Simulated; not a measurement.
## TiO2 (Pbcn): H_i (bond centre, by O), q = +1

One charge state (+1) of a hydrogen interstitial in TiO2 (Pbcn), run in a cell of 96 host atoms with 1 H put in.

Main program and level: unnamed code; plane-wave PAW DFT, r2SCAN; relaxation and single points of a defect supercell at fixed charge in a uniform background.

## 1. Starting point

The cell holds 97 atoms: 32 Ti, 64 O and 1 H. Its edges and angles: a = 9.092 Å, b = 11.028 Å, c = 9.789 Å, α = 90.0°, β = 90.0°, γ = 90.0°. It derives from TiO2 (space group Pbcn). Nearest the centre at fractional (0.318, 0.611, 0.583): H97 at 0.00 Å, Ti39 at 0.93 Å, O47 at 0.94 Å, O36 at 2.23 Å, O45 at 2.25 Å, O41 at 2.26 Å, O46 at 2.30 Å, Ti76 at 2.64 Å. The cell carries charge +1.

Known beforehand: the electronic dielectric constant, (8.12, 6.56, 7.66), and the static one, (96.87, 32.60, 88.33), computed on the host (DFPT, PBEsol, on the r2SCAN cell), and a cell off the functional's own equilibrium shifts the ionic part.

The cell's shortest repeat is 9.1 Å.

## 2. Relaxing the atoms, r2SCAN

Each atom starts 0.05 Å or so off its site in a random direction. Forces are taken at one point at (¼, ¼, ¼). The cell holds 1 electron fewer than the neutral one, with a uniform background that keeps it neutral on the whole.

The input, qp1.relax/input.yaml:

```yaml
crystal:
  lattice:
    - [9.09219236, 0.0, 0.0]
    - [0.0, 11.02767219, 0.0]
    - [0.0, 0.0, 9.78926936]
  atoms:
    - { symbol: Ti, position: [0.25, 0.33790918, 0.375] }
    - { symbol: Ti, position: [0.0, 0.41209082, 0.125] }
[... 3 atom lines left out ...]
    - { symbol: O, position: [0.11443544, 0.44091944, 0.45958336] }
    - { symbol: O, position: [0.38556456, 0.44091944, 0.29041664] }
[... 5 atom lines left out ...]
    - { symbol: Ti, position: [0.25, 0.33790918, 0.875] }
    - { symbol: Ti, position: [0.0, 0.41209082, 0.625] }
[... 2 atom lines left out ...]
    - { symbol: O, position: [0.36443544, 0.30908056, 0.54041664] }
    - { symbol: O, position: [0.11443544, 0.44091944, 0.95958336] }
    - { symbol: O, position: [0.38556456, 0.44091944, 0.79041664] }
    - { symbol: O, position: [0.13556456, 0.30908056, 0.70958336] }
[... 4 atom lines left out ...]
    - { symbol: Ti, position: [0.25, 0.83790918, 0.375] }
[... 1 atom line left out ...]
    - { symbol: Ti, position: [0.25, 0.66209082, 0.125] }
    - { symbol: Ti, position: [0.0, 0.58790918, 0.375] }
[... 1 atom line left out ...]
    - { symbol: O, position: [0.11443544, 0.94091944, 0.45958336] }
    - { symbol: O, position: [0.38556456, 0.94091944, 0.29041664] }
    - { symbol: O, position: [0.13556456, 0.80908056, 0.20958336] }
    - { symbol: O, position: [0.36443544, 0.69091944, 0.29041664] }
    - { symbol: O, position: [0.11443544, 0.55908056, 0.20958336] }
    - { symbol: O, position: [0.38556456, 0.55908056, 0.04041664] }
    - { symbol: O, position: [0.13556456, 0.69091944, 0.45958336] }
    - { symbol: Ti, position: [0.25, 0.83790918, 0.875] }
    - { symbol: Ti, position: [0.0, 0.91209082, 0.625] }
    - { symbol: Ti, position: [0.25, 0.66209082, 0.625] }
    - { symbol: Ti, position: [0.0, 0.58790918, 0.875] }
    - { symbol: O, position: [0.36443544, 0.80908056, 0.54041664] }
[... 1 atom line left out ...]
    - { symbol: O, position: [0.38556456, 0.94091944, 0.79041664] }
    - { symbol: O, position: [0.13556456, 0.80908056, 0.70958336] }
    - { symbol: O, position: [0.36443544, 0.69091944, 0.79041664] }
    - { symbol: O, position: [0.11443544, 0.55908056, 0.70958336] }
    - { symbol: O, position: [0.38556456, 0.55908056, 0.54041664] }
    - { symbol: O, position: [0.13556456, 0.69091944, 0.95958336] }
[... 5 atom lines left out ...]
    - { symbol: O, position: [0.61443544, 0.44091944, 0.45958336] }
[... 7 atom lines left out ...]
    - { symbol: Ti, position: [0.5, 0.41209082, 0.625] }
[... 5 atom lines left out ...]
    - { symbol: O, position: [0.63556456, 0.30908056, 0.70958336] }
[... 7 atom lines left out ...]
    - { symbol: Ti, position: [0.5, 0.58790918, 0.375] }
[... 5 atom lines left out ...]
    - { symbol: O, position: [0.61443544, 0.55908056, 0.20958336] }
[... 1 atom line left out ...]
    - { symbol: O, position: [0.63556456, 0.69091944, 0.45958336] }
[... 1 atom line left out ...]
    - { symbol: Ti, position: [0.5, 0.91209082, 0.625] }
    - { symbol: Ti, position: [0.75, 0.66209082, 0.625] }
    - { symbol: Ti, position: [0.5, 0.58790918, 0.875] }
    - { symbol: O, position: [0.86443544, 0.80908056, 0.54041664] }
[... 2 atom lines left out ...]
    - { symbol: O, position: [0.63556456, 0.80908056, 0.70958336] }
    - { symbol: O, position: [0.86443544, 0.69091944, 0.79041664] }
    - { symbol: O, position: [0.61443544, 0.55908056, 0.70958336] }
    - { symbol: O, position: [0.88556456, 0.55908056, 0.54041664] }
[... 1 atom line left out ...]
    - { symbol: H, position: [0.317863, 0.611321, 0.582838] }
  host:
    repeats: [2, 2, 2]
    atoms:
      - { symbol: Ti, position: [0.5, 0.67581836, 0.75] }
      - { symbol: Ti, position: [0.0, 0.82418164, 0.25] }
      # ... 10 more atoms of the perfect host
total_charge: 1
basis:
  ecutwfc: 500
  xc_grid: 2
hamiltonian:
  xc: r2scan
  pseudopotentials: { kind: paw, paw: { folder: soft_1 } }
kpoints:
  mp_grid: { grid: [1, 1, 1], shift: [0.25, 0.25, 0.25] }
scf:
  occupations: { method: fixed }
  max_iter: 80
output:
  forces: true
  charged_corrections:
    epsilon: [8.12, 6.56, 7.66]
    static_epsilon: [96.87, 32.6, 88.33]
    defect_position: [0.317863, 0.611321, 0.582838]
relax:
  f_tol: 0.02
  max_steps: 80
  random_displacement: { amplitude: 0.05, seed: 7737 }
checkpoint:
  write: "../qp1.relax.run"
  compress: false
  write_wavefunctions: true
  write_every: 100000
```

Command:

```
> dft run input.yaml --threads 4 --pin off --max-ram 15073MiB --backend cpu --events-out ev --progress --plain --runs-dir out
```

Numbers of over 12 decimals in the logs are rounded to 6 here.

The program printed:

```text
[... repeated set-up lines and file paths are left out, and long positions are rounded to six places ...]
Engine: dft, aarch64-unknown-linux-gnu
Pseudopotentials: kind: paw
Pseudopotential: Ti, paw, valence charge 12, recommended cutoff 500 eV (meta_gga), soft_1/Ti.paw
Pseudopotential: O, paw, valence charge 6, recommended cutoff 500 eV (meta_gga), soft_1/O.paw
Pseudopotential: H, paw, valence charge 1, recommended cutoff 500 eV (meta_gga), soft_1/H.paw
Functional definition: r2SCAN
  parameter k0 = 0.174
  parameter k1 = 0.065
  parameter a1 = 4.9479
  exchange = r2scan_x(k0 = k0, k1 = k1, a1 = a1)
  correlation = r2scan_c
Crystal: 97 atoms, lattice volume = 981.528 Å³
Basis set: ecut = 500 eV, 24899 PW (Γ), exchange–correlation on 144×162×144 points (8 copies of the dense FFT grid, shifted against one another)
Bands: 481, of which v1, the nominal top of the filled ones, is band 384 counted from 1 (383 counted from 0)
Symmetry: 1 space group operations
k-points: 1
Non-local potential: Ti, projectors of the file, l = 0: 3, l = 1: 2, l = 2: 3, l = 3: 1
Non-local potential: O, projectors of the file, l = 0: 2, l = 1: 2, l = 2: 1
Non-local potential: H, projectors of the file, l = 0: 2, l = 1: 1
PAW form: soft (Blöchl's): semilocal exchange-correlation on the pseudo side does not see the compensation charge
PAW frozen core: Ti, regenerated for the run's functional (the file was generated under x = pbe(κ = 0.804, μ = 0.219515), c = pbe(β = 0.066725))
PAW frozen core: O, regenerated for the run's functional (the file was generated under x = pbe(κ = 0.804, μ = 0.219515), c = pbe(β = 0.066725))
PAW one-centre angular grid: Ti, 590 points (default); XC on 160 Gauss nodes
PAW one-centre angular grid: O, 302 points (default); XC on 160 Gauss nodes
PAW one-centre angular grid: H, 302 points (default); XC on 160 Gauss nodes
Initial density: superposition of atomic densities (chi_scale 0.1, normalization cell, long waves kept (reshape's long-wave potential 0.09 eV rms))
Initial wavefunctions: pseudopotential atomic-orbital guess
Functional: x = r2scan, c = r2scan; τ floored in thin density (d = 2e-4 eV/Å³)
SCF iter   1: F=—  HF=-116689.332174 eV  |F-HF|=—  |Δ(HF+E_count)|=         —  Δρ=8.18e-2  dr2=6.44e1  dr2_τ=1.12e1  ethr=3.10e-3  ⟨swp⟩=4.0  Hψ=1840  notcnv=0  defer=70
preconditioner: auto → Resta (q_TF=auto, 2.619 Å⁻¹)  ε∞=7.2  [insulator: Δε(μ)=1.729 eV  Ē_g=10.782 eV  n_scr=286 (ndim 8)  ℏωp=26.8 eV  f_vac=0.000  ε∞_Penn≈7.2]
SCF iter   2: F=—  HF=-116689.770158 eV  |F-HF|=—  |Δ(HF+E_count)|=   4.38e-1  Δρ=4.29e-2  dr2=1.15e1  dr2_τ=2.52e0  ethr=3.10e-3  ⟨swp⟩=3.0  Hψ=778  notcnv=0  defer=89
SCF iter   3: F=—  HF=-116691.020282 eV  |F-HF|=—  |Δ(HF+E_count)|=    1.25e0  Δρ=2.36e-2  dr2=4.89e0  dr2_τ=2.71e-1  ethr=1.50e-3  ⟨swp⟩=3.0  Hψ=1172  notcnv=0  defer=92
SCF iter   4: F=—  HF=-116691.426796 eV  |F-HF|=—  |Δ(HF+E_count)|=   4.07e-1  Δρ=5.75e-3  dr2=2.78e-1  dr2_τ=2.80e-2  ethr=6.36e-4  ⟨swp⟩=2.0  Hψ=646  notcnv=0  defer=95
SCF iter   5: F=—  HF=-116691.445666 eV  |F-HF|=—  |Δ(HF+E_count)|=   1.89e-2  Δρ=2.60e-3  dr2=6.82e-2  dr2_τ=6.75e-3  ethr=3.62e-5  ⟨swp⟩=3.0  Hψ=709  notcnv=0  defer=95
SCF iter   6: F=—  HF=-116691.442421 eV  |F-HF|=—  |Δ(HF+E_count)|=   3.24e-3  Δρ=9.45e-4  dr2=9.02e-3  dr2_τ=8.01e-4  ethr=8.88e-6  ⟨swp⟩=3.0  Hψ=648  notcnv=0  defer=95
SCF iter   7: F=—  HF=-116691.445079 eV  |F-HF|=—  |Δ(HF+E_count)|=   2.66e-3  Δρ=5.49e-4  dr2=3.47e-3  dr2_τ=2.73e-4  ethr=1.17e-6  ⟨swp⟩=3.0  Hψ=775  notcnv=0  defer=95
SCF iter   8: F=—  HF=-116691.444726 eV  |F-HF|=—  |Δ(HF+E_count)|=   3.53e-4  Δρ=1.81e-4  dr2=2.71e-4  dr2_τ=3.31e-5  ethr=4.52e-7  ⟨swp⟩=2.0  Hψ=867  notcnv=0  defer=95
SCF iter   9: F=—  HF=-116691.444774 eV  |F-HF|=—  |Δ(HF+E_count)|=   4.76e-5  Δρ=1.02e-4  dr2=1.02e-4  dr2_τ=1.04e-5  ethr=3.53e-8  ⟨swp⟩=2.0  Hψ=774  notcnv=0  defer=95
SCF iter  10: F=-116691.444768 eV  HF=-116691.444769 eV  |F-HF|=7.94e-7  |Δ(HF+E_count)|=   5.15e-6  Δρ=3.34e-5  dr2=9.34e-6  dr2_τ=9.57e-7  ethr=1.30e-9  ⟨swp⟩=3.0  Hψ=1609  notcnv=0
SCF 1 converged in 10 iterations: F = -116691.444768 eV  dr2 = 9.34e-6
  greatest PAW one-centre occupation: 1.004 electrons in one spin orbital (limit 2), on the Ti atom at site 38 (counted from 0), in its partial waves of l = 1
relax step   1: F+E_penalty+E_count = -116691.44476806 eV  Δ(F+E_penalty+E_count) = +0.000e0 eV  max|allowed force component| = 3.822e1 eV/Å  Δτ_max = 0.0000 Å  (10 SCF iters, dr2 threshold 1.00e-5 eV, accepted)
[... the SCF cycles and remarks between the steps are left out from here to the last step ...]
relax step   2: F+E_penalty+E_count = -116700.94051362 eV  Δ(F+E_penalty+E_count) = -9.496e0 eV  max|allowed force component| = 1.448e1 eV/Å  Δτ_max = 0.1285 Å  (7 SCF iters, dr2 threshold 1.00e-4 eV, accepted)
relax step   3: F+E_penalty+E_count = -116703.98424067 eV  Δ(F+E_penalty+E_count) = -3.044e0 eV  max|allowed force component| = 1.031e1 eV/Å  Δτ_max = 0.2000 Å  (7 SCF iters, dr2 threshold 1.00e-4 eV, accepted)
relax step   4: F+E_penalty+E_count = -116706.16992008 eV  Δ(F+E_penalty+E_count) = -2.186e0 eV  max|allowed force component| = 5.843e0 eV/Å  Δτ_max = 0.1947 Å  (6 SCF iters, dr2 threshold 1.00e-4 eV, accepted)
relax step   5: F+E_penalty+E_count = -116707.16888694 eV  Δ(F+E_penalty+E_count) = -9.990e-1 eV  max|allowed force component| = 3.004e0 eV/Å  Δτ_max = 0.1970 Å  (6 SCF iters, dr2 threshold 1.00e-4 eV, accepted)
relax step   6: F+E_penalty+E_count = -116707.71403211 eV  Δ(F+E_penalty+E_count) = -5.451e-1 eV  max|allowed force component| = 2.796e0 eV/Å  Δτ_max = 0.1939 Å  (5 SCF iters, dr2 threshold 1.00e-4 eV, accepted)
relax step   7: F+E_penalty+E_count = -116708.09839101 eV  Δ(F+E_penalty+E_count) = -3.844e-1 eV  max|allowed force component| = 2.189e0 eV/Å  Δτ_max = 0.2000 Å  (6 SCF iters, dr2 threshold 1.00e-4 eV, accepted)
relax step   8: F+E_penalty+E_count = -116708.39567439 eV  Δ(F+E_penalty+E_count) = -2.973e-1 eV  max|allowed force component| = 9.215e-1 eV/Å  Δτ_max = 0.2000 Å  (6 SCF iters, dr2 threshold 1.00e-4 eV, accepted)
relax step   9: F+E_penalty+E_count = -116708.52852641 eV  Δ(F+E_penalty+E_count) = -1.329e-1 eV  max|allowed force component| = 5.865e-1 eV/Å  Δτ_max = 0.2000 Å  (6 SCF iters, dr2 threshold 1.00e-4 eV, accepted)
relax step  10: F+E_penalty+E_count = -116708.55474376 eV  Δ(F+E_penalty+E_count) = -2.622e-2 eV  max|allowed force component| = 2.060e-1 eV/Å  Δτ_max = 0.0814 Å  (5 SCF iters, dr2 threshold 6.10e-5 eV, accepted)
relax step  11: F+E_penalty+E_count = -116708.56852519 eV  Δ(F+E_penalty+E_count) = -1.378e-2 eV  max|allowed force component| = 8.873e-2 eV/Å  Δτ_max = 0.0628 Å  (7 SCF iters, dr2 threshold 5.23e-6 eV, accepted)
relax step  12: F+E_penalty+E_count = -116708.57173088 eV  Δ(F+E_penalty+E_count) = -3.206e-3 eV  max|allowed force component| = 3.323e-2 eV/Å  Δτ_max = 0.0126 Å  (7 SCF iters, dr2 threshold 9.71e-7 eV, accepted)
SCF iter   1: F=—  HF=-116708.569533 eV  |F-HF|=—  |Δ(HF+E_count)|=         —  Δρ=2.03e-4  dr2=6.50e-4  dr2_τ=3.01e-3  ethr=6.59e-7  ⟨swp⟩=4.0  Hψ=908  notcnv=0  defer=95
SCF iter   2: F=—  HF=-116708.570443 eV  |F-HF|=—  |Δ(HF+E_count)|=   9.10e-4  Δρ=1.06e-4  dr2=1.10e-4  dr2_τ=8.17e-6  ethr=8.47e-8  ⟨swp⟩=2.0  Hψ=875  notcnv=0  defer=79
SCF iter   3: F=—  HF=-116708.570427 eV  |F-HF|=—  |Δ(HF+E_count)|=   1.55e-5  Δρ=4.81e-5  dr2=3.04e-5  dr2_τ=2.17e-6  ethr=1.44e-8  ⟨swp⟩=2.0  Hψ=594  notcnv=0  defer=79
SCF iter   4: F=—  HF=-116708.572176 eV  |F-HF|=—  |Δ(HF+E_count)|=   1.75e-3  Δρ=1.56e-5  dr2=2.93e-6  dr2_τ=3.38e-7  ethr=3.96e-9  ⟨swp⟩=2.0  Hψ=658  notcnv=0  defer=79
SCF iter   5: F=—  HF=-116708.572175 eV  |F-HF|=—  |Δ(HF+E_count)|=   5.23e-8  Δρ=7.80e-6  dr2=5.20e-7  dr2_τ=4.30e-8  ethr=3.81e-10  ⟨swp⟩=2.0  Hψ=594  notcnv=0  defer=79
SCF iter   6: F=—  HF=-116708.572176 eV  |F-HF|=—  |Δ(HF+E_count)|=   8.21e-8  Δρ=3.90e-6  dr2=1.65e-7  dr2_τ=1.54e-8  ethr=1.30e-11  ⟨swp⟩=5.0  Hψ=1565  notcnv=0
SCF iter   7: F=-116708.572176 eV  HF=-116708.572176 eV  |F-HF|=5.97e-10  |Δ(HF+E_count)|=   1.79e-8  Δρ=1.21e-6  dr2=9.20e-9  dr2_τ=1.08e-9  ethr=1.30e-11  ⟨swp⟩=4.0  Hψ=1420  notcnv=0
SCF 13 converged in 7 iterations: F = -116708.572176 eV  dr2 = 9.20e-9
relax step  13: F+E_penalty+E_count = -116708.57217553 eV  Δ(F+E_penalty+E_count) = -4.446e-4 eV  max|allowed force component| = 4.975e-3 eV/Å  Δτ_max = 0.0022 Å  (7 SCF iters, accepted)
NSCF: frozen V_eff on 1 k-points
the band table was solved once a step of the walk had ended and its energy, with any forces and stress, was formed, with the checks that follow a solve (1734 applications of the Hamiltonian). They found nothing against the state; [...]
iter 1 solved again at ethr=1.20e-12 eV; its pass at ethr=3.10e-3 eV (dr2=9.22e-9 eV) is discarded
SCF iter   1: F=—  HF=-116708.572176 eV  |F-HF|=—  |Δ(HF+E_count)|=         —  Δρ=1.21e-6  dr2=9.21e-9  dr2_τ=1.08e-9  ethr=1.20e-12  ⟨swp⟩=2.0  Hψ=1716  notcnv=0
SCF iter   2: F=-116708.572176 eV  HF=-116708.572176 eV  |F-HF|=9.02e-10  |Δ(HF+E_count)|=   1.78e-9  Δρ=6.72e-7  dr2=3.09e-9  dr2_τ=3.42e-10  ethr=1.20e-12  ⟨swp⟩=3.0  Hψ=988  notcnv=0
SCF 14 converged in 2 iterations: F = -116708.572176 eV  dr2 = 3.09e-9
NSCF: frozen V_eff on 1 k-points
the band table was solved once a step of the walk had ended and its energy, with any forces and stress, was formed, with the checks that follow a solve (1320 applications of the Hamiltonian). They found nothing against the state; [...]
SCF converged after 2 iterations
Free energy (F): -116708.572176 eV
Harris-Foulkes:  -116708.572176 eV  (|F-HF|=9.02e-10)
Internal energy: -116708.572176 eV  (E = F + TS)
E sigma→0 (E₀):  -116708.572176 eV
Fermi energy:    8.475754 eV
--- Per-component energies (eV) ---
  E_band       = -6844.842804
  E_kinetic    = 19801.371095
  E_local      = -49418.514393  (includes V_loc(G=0)·N_el)
  E_nonlocal   = 5086.921479
  E_hartree    = 18579.451559
  E_xc         = -8190.996176
  E_vxc        = -11769.211008  (∫ρ·V_xc dr)
  E_paw        = -44067.970573  (= ΣΔE_a)
  E_vpaw       = -8457.055543  (= ΣTr[D̂ρ^β])
  E_aug_tail   = 0.016544  (compensation charges beyond the density's cutoff)
  E_vtau       = 752.725963  (kinetic-family band-sum trace: ∫τ·v_τ [+ j·A + Jᵃ·Aᵃ] dr)
  E_ewald      = -58488.696875
  E_core_change = -10.154836  (= ΣΔE_core)
  E_smearing   = -0.000000  (= −TS)
  E_closure    = -0.000000  (closes the sum)
  E_deformation_potential = 19.176530  (in the stress; not in F)
  Σ components = -116708.572176   (vs F -116708.572176, Δ=0.00e0)
--- Forces (eV/Å), atoms counted from 1 ---
  atom   1  Ti    -0.00086848    -0.00195138    -0.00308506
  atom   2  Ti     0.00133551     0.00169617     0.00077826
  [... 16 atoms left out ...]
  atom  19  O     -0.00181615     0.00008571     0.00087783
  [... 16 atoms left out ...]
  atom  36  O     -0.00098441    -0.00250358    -0.00122394
  [... 2 atoms left out ...]
  atom  39  Ti    -0.00106491    -0.00129166    -0.00063373
  [... 1 atom left out ...]
  atom  41  O      0.00077408     0.00187456     0.00075274
  [... 3 atoms left out ...]
  atom  45  O      0.00112943    -0.00215903     0.00123679
  atom  46  O     -0.00149029    -0.00136282     0.00118742
  atom  47  O      0.00106492    -0.00324593    -0.00107793
  [... 14 atoms left out ...]
  atom  62  Ti     0.00051447     0.00199209     0.00085020
  [... 13 atoms left out ...]
  atom  76  Ti    -0.00209191     0.00369048     0.00363485
  [... 20 atoms left out ...]
  atom  97  H     -0.00001653     0.00169536     0.00016300
  max |Σ_I F_I| component: 5.31e-3 eV/Å
--- Charged-cell corrections in eV (Makov–Payne, q = +1.000 e, ε = [96.870, 32.600, 88.330]) ---
  F (periodic)     = -116708.572176  (uncorrected; the corrections below are reported, never added to it)
  E_corr1          = +0.025420  (monopole, q²α_M/2ε̄L, of the cell on which ε is isotropic)
  F Makov-Payne    = -116708.546755  (F + E_corr1; no measured alignment; for a localised charge, not one spread in a band: unchecked)
  no potential alignment in this run, which stands beside a crystal: run the host's input off dft write-host-input, and read the two finished runs by dft place-levels (neither reads a slab, a wire or a sheet, whose cell leaves a vacuum)
--- Band table (eV) ---
  k-point 0: bands = ["-50.0406", "-50.0244", "-50.0055", "-49.9963", [... 473 left out ...] "13.6002", "13.6789", "13.6982", "14.2052"]
--- Relaxed structure (13 steps of the walk, 13 accepted, 0 SCFs on fresh bases) ---
  F+E_penalty+E_count = -116708.57217553 eV   max|allowed force component| = 4.975e-3 eV/Å
  atoms:
    - { symbol: Ti, position: [0.248684, 0.338747, 0.374571] }
    - { symbol: Ti, position: [-0.000363, 0.411183, 0.125716] }
    [... 16 atoms left out ...]
    - { symbol: O, position: [0.384674, 0.440449, 0.789528] }
    [... 16 atoms left out ...]
    - { symbol: O, position: [0.132034, 0.690775, 0.459345] }
    [... 2 atoms left out ...]
    - { symbol: Ti, position: [0.226705, 0.674130, 0.629857] }
    [... 1 atom left out ...]
    - { symbol: O, position: [0.360690, 0.811533, 0.540412] }
    [... 3 atoms left out ...]
    - { symbol: O, position: [0.360592, 0.691354, 0.790398] }
    - { symbol: O, position: [0.110071, 0.559046, 0.710103] }
    - { symbol: O, position: [0.390705, 0.569814, 0.547782] }
    [... 14 atoms left out ...]
    - { symbol: Ti, position: [0.501421, 0.405030, 0.627197] }
    [... 13 atoms left out ...]
    - { symbol: Ti, position: [0.504915, 0.587957, 0.361448] }
    [... 20 atoms left out ...]
    - { symbol: H, position: [0.467401, 0.613143, 0.599055] }
```

Wall time 8.6 min (4 threads of Arm Neoverse V2, shared host); peak memory 3.7 GiB.

The steps of the relaxation:

```tsv
step	energy less that of the first step (eV)	largest force component (eV/Å)
1	0.0000	38.2234
2	-9.4957	14.4848
3	-12.5395	10.3095
4	-14.7252	5.8430
5	-15.7241	3.0042
6	-16.2693	2.7956
7	-16.6536	2.1888
8	-16.9509	0.9215
9	-17.0838	0.5865
10	-17.1100	0.2060
11	-17.1238	0.0887
12	-17.1270	0.0332
13	-17.1274	0.0050
```

The atoms that moved most (Å, from the sites as typed, ahead of the random displacement, the mean shift of all atoms taken out):

```tsv
atom	dx	dy	dz	length
H97	1.364	0.016	0.159	1.373
Ti39	-0.208	0.128	0.047	0.249
O47	0.051	0.114	0.072	0.144
Ti76	0.049	-0.004	-0.133	0.141
Ti62	0.017	-0.082	0.021	0.087
Ti38	-0.057	0.051	-0.025	0.080
Ti75	0.020	0.044	-0.046	0.067
Ti28	-0.039	-0.024	-0.026	0.053
```

The largest force component ends at 0.0050 eV/Å, within the tolerance of 0.02 eV/Å. The energy fell by 17.13 eV, counted from the randomly displaced start.

Neighbours of H97 at the end:

```tsv
atom	distance (Å)
O47	0.983
O94	1.772
O84	2.205
O45	2.279
Ti39	2.309
Ti62	2.332
Ti76	2.367
O41	2.461
```

(Part 1 of 2 ends here.)

[Logs are printed without paths, hosts, clocks, repeated set-up lines and the standing remarks that a program may print on its own settings, such as how far it seeks lower states.]

[Hosts, paths, dates, database ids (printed as entryN), source tags and the programs' standing remarks are cut or masked in the printed files.]

[A defect's name tells the site on which it was built; relaxed atoms can leave that site.]

[For some hosts the program warned that the k-mesh of the response run may be too coarse for force constants and the static dielectric constant; such warnings are not shown here.]
